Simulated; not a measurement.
# GaSb (F-43m): mode 4 against volume, fitted and tested on a withheld row

The database entry behind the starting cell differs from later determinations by our own check (about 0.4 % long), so it need not match the best structure at ambient conditions.

System: GaSb (F-43m), 1 Ga and 1 Sb in the cell. From the study “Phonons of GaSb (F-43m) against volume”.

Method: DFT r2SCAN, scalar-relativistic, plane waves, PAW; PAW set soft_1. Settings shared by all rows: cutoff 500 eV, Gaussian occupations, smearing width 0.02 eV. These are harmonic frequencies at zero temperature: anharmonic shifts, linewidths and thermal expansion are left out. Spin-orbit coupling is left out, which can matter for the heavy elements here. The PAW files were made for PBE; the program adapts parts of them to the functional of the run, but their partial waves stay those of PBE, an approximation that was not tested in this session. Only the zone centre was solved, so an instability at another wavevector cannot show here. The k mesh is shifted off Γ, so the gap on the mesh misses a band edge that lies there. The shift also lowers the symmetry that the program can use, which splits degenerate modes slightly; labels are left out.

Each mode is tracked from rest by its pattern, and modes that stay within 0.3 cm⁻¹ of each other stand once; shape and atoms are relaxed in each cell where symmetry leaves them free; all runs use 12×12×12 k points and Gaussian smearing of 0.02 eV.

The table, with one value held back:

```
volume (Å³/atom)  mode 4 (cm⁻¹)
          25.964         252.65
          26.541         246.17
          27.118         239.95
          27.695         233.99
          28.272         228.13
          28.561         225.45
          28.849         222.60
          29.426         217.27
          30.003         212.12
           30.58              ?
```

Choose a law, fit it, and give the withheld mode 4 (volume = 30.58 Å³/atom).

**Law.** A mode obeys ln ω = const − γ ln V where its Grüneisen parameter γ is constant; over this range γ drifts, so a cubic in u = ln(V/28.561) is fitted. In symbols, ln ω = c0 + c1 u + c2 u² + c3 u³, with mode 4 in cm⁻¹.

**Fit.** Least squares on 9 rows gives c0 = 5.41778, c1 = -1.2206, c2 = -0.21581 and c3 = 0.23419.

```
volume (Å³/atom)    ln ω  computed      fit  computed − fit
          25.964  5.5320    252.65  252.643           0.007
          26.541  5.5060    246.17  246.179          -0.009
          27.118  5.4804    239.95  239.954          -0.004
          27.695  5.4553    233.99  233.960           0.030
          28.272  5.4299    228.13  228.188          -0.058
          28.561  5.4181    225.45  225.378           0.072
          28.849  5.4054    222.60  222.630          -0.030
          29.426  5.3811    217.27  217.278          -0.008
          30.003  5.3572    212.12  212.122          -0.002
```

At u = 0 the slope gives γ = −c1 = 1.22, and γ changes by −2 c2 = 0.432 per unit of ln V.

**Prediction.** At volume = 30.58 Å³/atom, the fit gives ln ω = 5.3335, so the law predicts 207.157 cm⁻¹. The computed value is 207.14 cm⁻¹, 0.017 below the prediction (under 0.1 % of it). The row lies beyond the fitted rows, so this is an extrapolation.

Measured cost of this study's runs, whether or not they are used above (r2SCAN, GaSb, 2 atoms, cutoff 500 eV), all on 4 threads of AMD EPYC 9B45 (Zen 5), shared host:

| run | k-mesh | runs | wall time |
| --- | --- | --- | --- |
| cell relaxation | 10×10×10 | 1 | 4.1 s |
| cell relaxation | 12×12×12 | 10 | 6.7 to 11 s each |
| DFPT phonons | 12×12×12 | 10 | 37 to 52 s each |

[Logs are printed without paths, hosts, clocks, repeated set-up lines and the standing remarks that a program may print on its own settings, such as how far it seeks lower states.]

[Hosts, paths, dates, database ids (printed as entryN), source tags and the programs' standing remarks are cut or masked in the printed files.]
